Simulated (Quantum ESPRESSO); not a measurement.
# Simulated XPS, UPS and emission spectra of RbNO3, part 2 of 2

Aim: the valence spectrum of RbNO3 from He I to hard X-rays, and which orbitals make each feature.

Quantum ESPRESSO 7.5; DFT, PBEsol, plane waves, ultrasoft GBRV pseudopotentials, scalar-relativistic (the session's first sound run).

So far. Step 5 (The base run: bands): On this path the gap is direct, 3.02 eV, with the valence top at T and the conduction bottom at T. Step 6 (With spin–orbit coupling: self-consistent run): The run ends at a pressure of -1.89 GPa, with forces up to 0.58 eV/Å.

### 9. With spin–orbit coupling: bands

The input, bands.in:

```
&control
  calculation = 'bands'
  prefix = 'pes'
  outdir = './tmp'
  pseudo_dir = './pp'
  verbosity = 'high'
/
&system
  ibrav = 0
  nat = 5
  ntyp = 3
  ecutwfc = 84.0
  ecutrho = 336.0
  occupations = 'smearing'
  nbnd = 60
  smearing = 'fd'
  degauss = 0.00147
  noncolin = .true.
  lspinorb = .true.
/
&electrons
  conv_thr = 3e-08
  mixing_beta = 0.5
  electron_maxstep = 120
  diago_full_acc = .true.
/
ATOMIC_SPECIES
Rb 85.4678 Rb.upf
O 15.9990 O.upf
N 14.0070 N.upf
CELL_PARAMETERS angstrom
 2.819723648 1.627968207 3.460266345
 -2.819723648 1.627968207 3.460266345
 0.000000000 -3.255936414 3.460266345
ATOMIC_POSITIONS crystal
Rb 0.505086000 0.505086000 0.505086000
O 0.095100000 0.095100000 0.705558000
O 0.705558000 0.095100000 0.095100000
O 0.095100000 0.705558000 0.095100000
N 0.966257000 0.966257000 0.966257000
K_POINTS crystal
87
 0.00000000 0.00000000 0.00000000 1
 0.04166667 0.04166667 0.04166667 1
 0.08333333 0.08333333 0.08333333 1
 0.12500000 0.12500000 0.12500000 1
 0.16666667 0.16666667 0.16666667 1
 0.20833333 0.20833333 0.20833333 1
 ! [... 79 more points ...]
 0.04166667 0.00000000 0.04166667 1
 0.00000000 0.00000000 0.00000000 1
```

On the command line:

```console
$ OMP_NUM_THREADS=1 mpirun -n 4 pw.x -nk 4 -in bands.in > bands.out
```

Wall time 5.8 min (4 MPI ranks of Arm Neoverse V1, shared host).

Numbers from this step:

```
gap on the path              : 2.993 eV
least direct gap on the path : 2.993 eV
valence top on path          : 3.00e-4 eV
```

The electronic bands at the labelled points (eV, zero at the valence-band maximum; v1 is the highest filled band, c1 the lowest empty one):

```csv
point,v4,v3,v2,v1,c1,c2,c3,c4
Γ,-1.88,-1.88,-0.05,-0.05,3.45,3.45,4.69,4.69
halfway,-1.69,-1.68,-0.03,-0.03,3.12,3.12,6.01,6.01
T,-1.61,-1.61,0.00,0.00,2.99,2.99,6.91,6.91
halfway,-1.62,-1.62,-0.04,-0.04,3.08,3.08,6.99,6.99
H2,-1.64,-1.64,-0.14,-0.14,3.25,3.26,7.08,7.09
jump to H0,-1.64,-1.64,-0.14,-0.14,3.25,3.26,7.08,7.09
halfway,-1.67,-1.67,-0.27,-0.27,3.42,3.42,6.81,6.82
L,-1.70,-1.70,-0.28,-0.28,3.39,3.39,6.59,6.59
halfway,-1.79,-1.79,-0.17,-0.17,3.41,3.41,5.45,5.45
Γ,-1.88,-1.88,-0.05,-0.05,3.45,3.45,4.69,4.69
halfway,-1.76,-1.75,-0.23,-0.23,3.44,3.45,5.77,5.78
S0,-1.65,-1.65,-0.23,-0.22,3.40,3.40,6.83,6.84
jump to S2,-1.65,-1.65,-0.23,-0.22,3.40,3.40,6.83,6.84
halfway,-1.64,-1.64,-0.20,-0.20,3.39,3.39,6.84,6.85
F,-1.64,-1.64,-0.19,-0.19,3.39,3.39,6.84,6.84
halfway,-1.75,-1.75,-0.14,-0.14,3.35,3.35,5.80,5.81
Γ,-1.88,-1.88,-0.05,-0.05,3.45,3.45,4.69,4.69
```

The two runs compared:

```csv
quantity,this run,base run,difference
gap on the path (eV),2.9932,3.0229,-0.0297
least direct gap on the path (eV),2.9932,3.0229,-0.0297
```

On this path the gap is direct, 2.99 eV, with the valence top at T and the conduction bottom at T.

### 10. With LDA: self-consistent run

This step: DFT, LDA, plane waves, ultrasoft GBRV pseudopotentials, scalar-relativistic (Quantum ESPRESSO 7.5).

The run is repeated with LDA on the same cell, to see how much the levels hang on the functional.

The input, scf.in:

```
&control
  calculation = 'scf'
  prefix = 'pes'
  outdir = './tmp'
  pseudo_dir = './pp'
  tprnfor = .true.
  tstress = .true.
/
&system
  ibrav = 0
  nat = 5
  ntyp = 3
  ecutwfc = 40.0
  ecutrho = 200.0
  occupations = 'smearing'
  nbnd = 30
  smearing = 'fd'
  degauss = 0.00147
/
&electrons
  conv_thr = 3e-08
  mixing_beta = 0.5
  electron_maxstep = 120
/
ATOMIC_SPECIES
Rb 85.4678 rb_lda_v1.uspp.F.UPF
O 15.9990 o_lda_v1.2.uspp.F.UPF
N 14.0070 n_lda_v1.2.uspp.F.UPF
CELL_PARAMETERS angstrom
 2.819723648 1.627968207 3.460266345
 -2.819723648 1.627968207 3.460266345
 0.000000000 -3.255936414 3.460266345
ATOMIC_POSITIONS crystal
Rb 0.505086000 0.505086000 0.505086000
O 0.095100000 0.095100000 0.705558000
O 0.705558000 0.095100000 0.095100000
O 0.095100000 0.705558000 0.095100000
N 0.966257000 0.966257000 0.966257000
K_POINTS automatic
6 6 6 0 0 0
```

On the command line:

```console
$ OMP_NUM_THREADS=1 mpirun -n 4 pw.x -nk 4 -in scf.in > scf.out
```

The job ended after 11 s (4 MPI ranks; 45 s of CPU time).

This step gave:

```yaml
free_energy: -2315.6873 eV
fermi_energy: 3.495 eV
pressure: -4.310 GPa
gap_on_the_k_mesh: 2.929 eV
```

At this level the gap is 2.93 eV on the k-mesh of the self-consistent run, which can miss the band edges.

### 11. With LDA: levels for the DOS

The input, nscf.in:

```
&control
  calculation = 'nscf'
  prefix = 'pes'
  outdir = './tmp'
  pseudo_dir = './pp'
  verbosity = 'high'
/
&system
  ibrav = 0
  nat = 5
  ntyp = 3
  ecutwfc = 40.0
  ecutrho = 200.0
  occupations = 'smearing'
  nbnd = 30
  smearing = 'fd'
  degauss = 0.00147
/
&electrons
  conv_thr = 3e-08
  mixing_beta = 0.5
  electron_maxstep = 120
  diago_full_acc = .true.
/
ATOMIC_SPECIES
Rb 85.4678 rb_lda_v1.uspp.F.UPF
O 15.9990 o_lda_v1.2.uspp.F.UPF
N 14.0070 n_lda_v1.2.uspp.F.UPF
CELL_PARAMETERS angstrom
 2.819723648 1.627968207 3.460266345
 -2.819723648 1.627968207 3.460266345
 0.000000000 -3.255936414 3.460266345
ATOMIC_POSITIONS crystal
Rb 0.505086000 0.505086000 0.505086000
O 0.095100000 0.095100000 0.705558000
O 0.705558000 0.095100000 0.095100000
O 0.095100000 0.705558000 0.095100000
N 0.966257000 0.966257000 0.966257000
K_POINTS automatic
10 10 10 0 0 0
```

On the command line:

```console
$ OMP_NUM_THREADS=1 mpirun -n 4 pw.x -nk 4 -in nscf.in > nscf.out
```

It took 30 s on 4 MPI ranks.

This step gave:

* Fermi energy: 3.587 eV

### 12. Projected DOS and spectra

The input, projwfc.in:

```
&projwfc
  prefix = 'pes'
  outdir = './tmp'
  filpdos = 'pes'
  ngauss = 0
  degauss = 0.00735
  DeltaE = 0.05
  Emin = -26.41
  Emax = 15.59
/
```

On the command line:

```console
$ OMP_NUM_THREADS=1 mpirun -n 4 projwfc.x -nk 4 -in projwfc.in > projwfc.out
```

The job ended after 1.9 s (4 MPI ranks; 7.8 s of CPU time).

This step gave:

```
gap from the DOS mesh                          : 2.928 eV
share of occupied states in no projected shell : 0.0045 of the occupied states in the window
```

The DOS has structure finer than the step of the table below, so its rows give means over 1 eV, whole bins alone (the curve runs from -25.5 to 13.2 eV). Peaks (eV: height): total -19.7: 20.9, -8.6: 16.5, -6.9: 17.6, -1.7: 14.9; O 2p -6.9: 8.69, -2.0: 11.5, -1.7: 14.5, -0.2: 7.38; Rb 4p -8.6: 14.6; O 2s -25.2: 3.84, -19.7: 12.1, -9.4: 2.03, -6.9: 4.42; N 2p -19.7: 7.21, -7.6: 4.87, -6.9: 2.57, 3.4: 2.68.

* holds the states left over by the projection beside any projected weight of its own. The DOS by E, zero at the valence-band maximum; means over each step; 7 of 10 lines; values in states/eV/cell:

```csv
E (eV),total,O 2p,Rb 4p,O 2s,N 2p,Rb 4d,N 2s
-25,2.25,0.325,2.5e-4,0.728,3.0e-4,0.0889,0.809
-24,1.75,0.00713,2.5e-5,0.00403,0.00118,0.0275,0.00490
-23,0,0,0,0,0,0,0
-22,0,0,0,0,0,0,0
-21,0,0,0,0,0,0,0
-20,3.98,0.220,0.00126,2.30,1.37,0.0517,1.5e-5
-19,0.0170,9.4e-4,0,0.00977,0.00582,2.1e-4,0
-18,0,0,0,0,0,0,0
-17,0,0,0,0,0,0,0
-16,0,0,0,0,0,0,0
-15,0,0,0,0,0,0,0
-14,0,0,0,0,0,0,0
-13,0,0,0,0,0,0,0
-12,0,0,0,0,0,0,0
-11,0,0,0,0,0,0,0
-10,0.624,0.169,0.160,0.201,0.00141,0.0188,0.0518
-9,5.04,0.621,3.51,0.508,0.107,0.116,0.132
-8,4.06,0.827,1.88,0.269,0.968,0.0355,0.0567
-7,4.27,2.06,0.316,1.01,0.726,0.0959,4.0e-4
-6,0,0,0,0,0,0,0
-5,0,0,0,0,0,0,0
-4,0,0,0,0,0,0,0
-3,0.0143,0.0130,0,3.5e-5,1.3e-5,4.3e-4,0
-2,7.92,7.54,0,0.00551,0.00312,0.181,3.5e-4
-1,0.0658,0.0644,0,1.5e-5,8.6e-6,4.9e-4,0
0,1.99,1.95,0,8.2e-4,1.7e-4,0.0293,6.8e-5
1,0,0,0,0,0,0,0
2,0,0,0,0,0,0,0
3,1.85,0.982,0,0.00332,0.700,0.0867,3.5e-4
4,0.154,0.0826,0,0.00137,0.0558,0.00437,1.2e-4
5,0.267,0.0162,0,0.0349,0.00329,0.0107,0.00400
6,1.08,0.0737,0,0.0742,0.0119,0.438,0.0140
7,1.98,0.135,0,0.127,0.0357,1.31,0.0633
8,1.93,0.156,0,0.128,0.0361,1.27,0.0924
9,4.01,0.448,0,0.113,0.0413,2.19,0.332
10,4.35,0.377,0,0.0799,0.0808,2.58,0.217
11,2.86,0.177,0,0.0306,0.0661,0.814,0.0907
12,3.26,0.308,0,0.0598,0.259,0.156,0.0334
```

Side by side:

```csv
quantity,this run,base run,difference
gap from the DOS mesh (eV),2.928,3.023,-0.0950
```

One result that differs is the gap from the DOS mesh, 2.93 eV against 3.02 eV.

### 13. With LDA: bands

bands.in: that of step 9 with these lines changed.

```diff
@@ -11,10 +11,8 @@
   ntyp = 3
-  ecutwfc = 84.0
-  ecutrho = 336.0
+  ecutwfc = 40.0
+  ecutrho = 200.0
   occupations = 'smearing'
-  nbnd = 60
+  nbnd = 30
   smearing = 'fd'
   degauss = 0.00147
-  noncolin = .true.
-  lspinorb = .true.
 /
@@ -27,5 +25,5 @@
 ATOMIC_SPECIES
-Rb 85.4678 Rb.upf
-O 15.9990 O.upf
-N 14.0070 N.upf
+Rb 85.4678 rb_lda_v1.uspp.F.UPF
+O 15.9990 o_lda_v1.2.uspp.F.UPF
+N 14.0070 n_lda_v1.2.uspp.F.UPF
 CELL_PARAMETERS angstrom
```

On the command line:

```console
$ OMP_NUM_THREADS=1 mpirun -n 4 pw.x -nk 4 -in bands.in > bands.out
```

Wall time 22 s (4 MPI ranks).

This step gave:

* gap on the path: 2.929 eV
* least direct gap on the path: 2.929 eV
* valence top on path: 1.00e-4 eV

The electronic bands at the labelled points (eV, zero at the valence-band maximum; v1 is the highest filled band, c1 the lowest empty one):

```csv
point,v4,v3,v2,v1,c1,c2
Γ,-1.95,-1.90,-1.90,-0.05,3.43,4.39
halfway,-2.06,-1.70,-1.70,-0.03,3.05,5.76
T,-2.05,-1.62,-1.62,0.00,2.93,6.71
halfway,-2.04,-1.66,-1.62,-0.05,3.02,6.76
H2,-2.03,-1.74,-1.64,-0.15,3.22,6.81
jump to H0,-2.03,-1.74,-1.64,-0.15,3.22,6.81
halfway,-2.04,-1.82,-1.68,-0.28,3.40,6.50
L,-2.10,-1.76,-1.71,-0.29,3.37,6.28
halfway,-2.05,-1.81,-1.80,-0.17,3.38,5.16
Γ,-1.95,-1.90,-1.90,-0.05,3.43,4.39
halfway,-2.00,-1.84,-1.76,-0.24,3.43,5.48
S0,-2.03,-1.83,-1.65,-0.23,3.37,6.53
jump to S2,-2.03,-1.83,-1.65,-0.23,3.37,6.53
halfway,-2.00,-1.85,-1.65,-0.21,3.36,6.54
F,-1.99,-1.86,-1.64,-0.20,3.36,6.54
halfway,-1.98,-1.84,-1.76,-0.14,3.31,5.53
Γ,-1.95,-1.90,-1.90,-0.05,3.43,4.39
```

Side by side:

```csv
quantity,this run,base run,difference
gap on the path (eV),2.9285,3.0229,-0.0944
least direct gap on the path (eV),2.9285,3.0229,-0.0944
```

One result that differs is the gap on the path, 2.93 eV against 3.02 eV.

At this level the gap is 2.93 eV on the path.

### 14. Another try: self-consistent run

In this try the input is made faulty on purpose, to show what that does.

This step: DFT, PBEsol, plane waves, ultrasoft GBRV pseudopotentials, scalar-relativistic; changed: electron_maxstep = 5 (Quantum ESPRESSO 7.5).

scf.in: that of step 10 with these lines changed.

```diff
@@ -22,8 +22,8 @@
   mixing_beta = 0.5
-  electron_maxstep = 120
+  electron_maxstep = 5
 /
 ATOMIC_SPECIES
-Rb 85.4678 rb_lda_v1.uspp.F.UPF
-O 15.9990 o_lda_v1.2.uspp.F.UPF
-N 14.0070 n_lda_v1.2.uspp.F.UPF
+Rb 85.4678 rb_pbesol_v1.uspp.F.UPF
+O 15.9990 o_pbesol_v1.2.uspp.F.UPF
+N 14.0070 n_pbesol_v1.2.uspp.F.UPF
 CELL_PARAMETERS angstrom
```

On the command line:

```console
$ OMP_NUM_THREADS=1 mpirun -n 4 pw.x -nk 4 -in scf.in > scf.out
```

Elapsed: 7.5 s, on 4 MPI ranks.

Residual by cycle:

cycle, log10 residual and a bar from the least value:
```
        1        1.0 ##############################
        2        0.6 ############################
        3       -1.0 ##################
        4       -2.3 #########
        5       -3.8
```

After 5 cycles the residual stands at 1.4e-4. The cap of 5 cycles in the input ended the loop.

The fault put into the input: too few SCF iterations (electron_maxstep = 5).

### 15. Other settings: self-consistent run

This step: DFT, PBEsol, plane waves, ultrasoft GBRV pseudopotentials, scalar-relativistic; changed: mixing_beta = 0.2, mixing_mode = "TF", diagonalization = "cg" (Quantum ESPRESSO 7.5).

Some settings are changed to see whether the read-outs move.

scf.in: that of step 14 with these lines changed.

```diff
@@ -21,4 +21,7 @@
   conv_thr = 3e-08
-  mixing_beta = 0.5
-  electron_maxstep = 5
+  mixing_beta = 0.2
+  electron_maxstep = 120
+  mixing_mode = 'TF'
+  diagonalization = 'cg'
+  mixing_ndim = 12
 /
```

Wall time 31 s (4 MPI ranks).

This step gave:

```
free energy       : -2310.9813 eV
Fermi energy      : 3.891 eV
pressure          : -1.783 GPa
gap on the k-mesh : 3.023 eV
```

Against step 2 (now other mixing and other solver), the free energy stays within 0.05 meV an atom and the gap on the k-mesh stays at 3.02 eV. The two runs end at the same energy.

### 16. Other settings: levels for the DOS

nscf.in: that of step 11 with these lines changed.

```diff
@@ -20,10 +20,13 @@
   conv_thr = 3e-08
-  mixing_beta = 0.5
+  mixing_beta = 0.2
   electron_maxstep = 120
+  mixing_mode = 'TF'
+  diagonalization = 'cg'
   diago_full_acc = .true.
+  mixing_ndim = 12
 /
 ATOMIC_SPECIES
-Rb 85.4678 rb_lda_v1.uspp.F.UPF
-O 15.9990 o_lda_v1.2.uspp.F.UPF
-N 14.0070 n_lda_v1.2.uspp.F.UPF
+Rb 85.4678 rb_pbesol_v1.uspp.F.UPF
+O 15.9990 o_pbesol_v1.2.uspp.F.UPF
+N 14.0070 n_pbesol_v1.2.uspp.F.UPF
 CELL_PARAMETERS angstrom
```

On the command line:

```console
$ OMP_NUM_THREADS=1 mpirun -n 4 pw.x -nk 4 -in nscf.in > nscf.out
```

The job ended after 60 s (4 MPI ranks; 4 min of CPU time).

This step gave:

```
Fermi energy : 3.996 eV
```

### 17. Projected DOS and spectra

projwfc.in: that of step 12 with these lines changed.

```diff
@@ -7,4 +7,4 @@
   DeltaE = 0.05
-  Emin = -26.41
-  Emax = 15.59
+  Emin = -26.0
+  Emax = 16.0
 /
```

On the command line:

```console
$ OMP_NUM_THREADS=1 mpirun -n 4 projwfc.x -nk 4 -in projwfc.in > projwfc.out
```

Run time: 1.9 s. Hardware: 4 MPI ranks; 7.9 s of CPU time.

Numbers from this step:

```
gap from the DOS mesh                          : 3.023 eV
share of occupied states in no projected shell : 0.0048 of the occupied states in the window
```

This run's widths, added to any smearing of the DOS itself: Gaussian 0.35 eV, Lorentzian 0.05 eV plus 0.03 an eV of depth. Intensity against binding energy, zero at the valence-band maximum; values in % of the maximum within 13 eV:

```csv
binding energy (eV),21.2 eV,100 eV,1486.7 eV,5950 eV,8047.8 eV
-1,0.327,0.365,0.103,0.0961,0.102
0,26.0,26.0,1.35,0.315,0.274
1,2.58,2.63,0.259,0.163,0.166
2,92.5,92.5,4.79,1.18,1.06
3,1.60,1.70,0.320,0.259,0.267
4,0.502,0.647,0.380,0.354,0.364
5,0.502,0.751,0.636,0.590,0.601
6,1.52,2.17,1.63,1.43,1.45
7,41.4,52.2,26.9,21.2,21.3
8,-,11.6,20.0,19.4,19.4
9,-,10.5,54.9,54.6,54.6
10,-,7.36,10.3,9.10,9.16
11,-,0.800,1.46,1.39,1.42
12,-,0.396,0.698,0.697,0.724
13,-,0.288,0.464,0.482,0.513
14,-,0.261,0.378,0.408,0.445
15,-,0.281,0.366,0.404,0.449
16,-,0.359,0.420,0.459,0.516
17,-,0.558,0.585,0.611,0.684
18,-,1.16,1.09,1.03,1.13
19,-,4.68,3.99,3.23,3.39
20,-,28.9,23.7,17.8,18.2
21,-,3.28,3.08,3.01,3.35
22,-,1.24,1.78,2.77,3.40
23,-,1.25,3.08,6.21,7.93
24,-,3.99,16.1,36.5,47.2
25,-,10.9,21.9,41.3,52.2
```

Spectra as before, but with a recipe of its own (widths, and in some runs the light), which changes peak heights and what is resolved: Gaussian 0.35 eV, Lorentzian 0.05 eV plus 0.03 times the binding energy, linear light, analyser at 30°, Fermi edge at 20 K; some photon energies differ too.

The gap from the DOS mesh moves by 0.00 eV at most against the base run, so this change doesn't matter for them.

### 18. Results

```
least gap on the mesh and the path                           : 3.02 eV
strongest listed peak within 13 eV of the zero, at 1486.7 eV : 8.7 eV binding, mostly Rb 4p
strongest listed peak within 13 eV of the zero, at 21.2 eV   : 1.8 eV binding, mostly O 2p
PBEsol                                                       : gap 3.02 eV, highest Al Kα peak within 13 eV at 8.7 eV (Rb 4p)
spin–orbit                                                   : gap 2.99 eV, highest Al Kα peak within 13 eV at 8.4 eV (Rb 4p)
LDA                                                          : gap 2.93 eV, highest Al Kα peak within 13 eV at 8.6 eV (Rb 4p)
other settings                                               : gap 3.02 eV, highest Al Kα peak within 13 eV at 8.7 eV (Rb 4p)
```

What this shows: RbNO3 is an insulator or semiconductor at the base level (gap 3.02 eV), and its valence spectrum changes with photon energy as the shells' cross sections do. At 1486.7 eV the valence spectrum has its highest listed peaks within 13 eV at 7.0 eV (O 2s), 8.7 eV (Rb 4p) and 9.5 eV (Rb 4p). The shell named is the one with most of the intensity, cross sections included, not always the one with most states there. With spin-orbit coupling on, the gap moves from 3.02 to 2.99 eV. With spin-orbit coupling on, the gap on the path moves from 3.02 to 2.99 eV. With LDA, the gap moves from 3.02 to 2.93 eV. With LDA, the gap on the path moves from 3.02 to 2.93 eV. At 21.2 eV the area is led by O 2p (92 %), at 9251.7 eV by Rb 4s (45 %), a shell that the model's window at 21.2 eV leaves out. Kohn–Sham levels aren't quasiparticle energies, so peak positions are approximate. Each run has its own recipe for the spectra (widths, photon energies, in some runs the light), so peak heights and places can differ between runs for that reason too. The structure comes from a computed Materials Project entry, not from a measurement. Semilocal Kohn–Sham gaps are too small as a rule. Runs of this task that aren't shown: a run on the same cell and settings as one shown (Quantum ESPRESSO).

[Logs are printed without paths, hosts, clocks, repeated set-up lines and the standing remarks that a program may print on its own settings, such as how far it seeks lower states.]

[Hosts, paths, dates, database ids (printed as entryN), source tags and the programs' standing remarks are cut or masked in the printed files.]

[Maps of the electrostatic potential energy from the unnamed code leave out the sawtooth potential of an applied field or a dipole correction, so their vacuum need not be flat; work functions include it.]

[Peak lists hold at most the 14 tallest peaks of each spectrum; further lines can be left out.]
